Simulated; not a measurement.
Consider ZrO2 (P2_1/c).

Symmetry: P2_1/c, No. 14, monoclinic system. Conventional cell: a = 5.149 Å, b = 5.202 Å, c = 5.323 Å, α = 90.00°, β = 99.16°, γ = 90.00°. Nearest to Zr lie 7 O at 2.05 to 2.27 Å. O has 4 Zr at 2.15 to 2.27 Å nearest. Nearest to O lie 3 Zr at 2.05 to 2.16 Å. Farther neighbours and most contacts between anions are not listed.

```cif
data_structure
_symmetry_space_group_name_H-M 'P 1'
_symmetry_Int_Tables_number 1
_cell_length_a 5.1487
_cell_length_b 5.2023
_cell_length_c 5.3231
_cell_angle_alpha 90.000
_cell_angle_beta 99.164
_cell_angle_gamma 90.000
_cell_volume 140.76
loop_
_atom_site_label
_atom_site_type_symbol
_atom_site_fract_x
_atom_site_fract_y
_atom_site_fract_z
_atom_site_occupancy
Zr1 Zr 0.27620 0.03970 0.20900 1
Zr2 Zr 0.72380 0.53970 0.29100 1
Zr3 Zr 0.72380 0.96030 0.79100 1
Zr4 Zr 0.27620 0.46030 0.70900 1
O5 O 0.44900 0.75590 0.47920 1
O6 O 0.55100 0.25590 0.02080 1
O7 O 0.55100 0.24410 0.52080 1
O8 O 0.44900 0.74410 0.97920 1
O9 O 0.06940 0.33150 0.34630 1
O10 O 0.93060 0.83150 0.15370 1
O11 O 0.93060 0.66850 0.65370 1
O12 O 0.06940 0.16850 0.84630 1
```

The cell and positions come from the Crystallography Open Database and are kept as given unless a step says otherwise. PAW set soft_2, made with PBE.

Gaps computed with an electronic-structure code without a self-energy: r2SCAN 4.17 eV, r2SCAN+SOC 4.17 eV, HSE06 5.22 eV and PBE0 5.98 eV.

Estimate the G0W0@r2SCAN gap with 4×4×4 mesh, 771 empty bands, screening to 180 eV, default PAW files.

About 5.34 eV: on its mesh the run moves the gap from 4.17 eV by +1.18 eV. Among the scalar-relativistic levels given, HSE06 is nearest (−0.12 eV). Bands and cutoff are finite, so the gap is not at the basis limit. The miss can reach some tenths of an eV and take either sign; the mesh is an error of its own. The many-body steps are scalar-relativistic: spin-orbit coupling is not in them.

Measured cost of this study's runs, whether or not they are used above (ZrO2, 12 atoms), all on 1 × NVIDIA H100 80GB HBM3 (shared by up to 6 runs) with 3 threads of AMD EPYC 7R13 (Zen 3), shared host:

| run | level | k-mesh | cutoff | empty bands | screening cutoff | frequencies | runs | wall time |
| --- | --- | --- | --- | --- | --- | --- | --- | --- |
| SCF and bands | r2SCAN | 4×4×4 | 500 eV | – | – | – | 2 | 13 to 15 s each |
| G0W0 | r2SCAN | 2×2×2 to 4×4×4 | 500 eV to 1050 eV | 126 to 1144 | 54 eV to 234 eV | contour deformation; plasmon pole | 6 | 25 s to 13 min each |
| SCF and bands | HSE06 | 4×4×4 | 420 eV | – | – | – | 1 | 63 s |
| SCF and bands | r2SCAN, spin-orbit | 4×4×4 | 500 eV | – | – | – | 1 | 17 s |
| G0W0 | HSE06 | 4×4×4 | 420 eV | 771 | 180 eV | contour deformation | 1 | 6.5 min |
| SCF and optical response | r2SCAN | 4×4×4 | 500 eV | – | – | – | 1 | 1.8 min |
| dielectric response | r2SCAN | 4×4×4 | 500 eV | – | – | – | 1 | 1.8 min |
| G0W0 (altered settings) | r2SCAN | 2×2×2 | 500 eV | 319 | 100 eV | contour deformation | 1 | 20 s |
| G0W0 | r2SCANh | 2×2×2 | 500 eV | 319 | 100 eV | contour deformation | 1 | 64 s |
| SCF and bands | PBE0 | 4×4×4 | 420 eV | – | – | – | 1 | 78 s |
| SCF and bands | LDA | 4×4×4 | 420 eV | – | – | – | 1 | 13 s |

[Paths, hosts, dates, memory and timing lines, banners, echoed tables and standing remarks are left out of the program output.]

[Logs are printed without paths, hosts, clocks, repeated set-up lines and the standing remarks that a program may print on its own settings, such as how far it seeks lower states.]

[Runs of the session that timed out or met a known fault of the program may be left out.]

[Cells called generated may have been cut or substituted from an entry of the Crystallography Open Database or the Materials Project.]

[Hosts, paths, dates, database ids (printed as entryN), source tags and the programs' standing remarks are cut or masked in the printed files.]
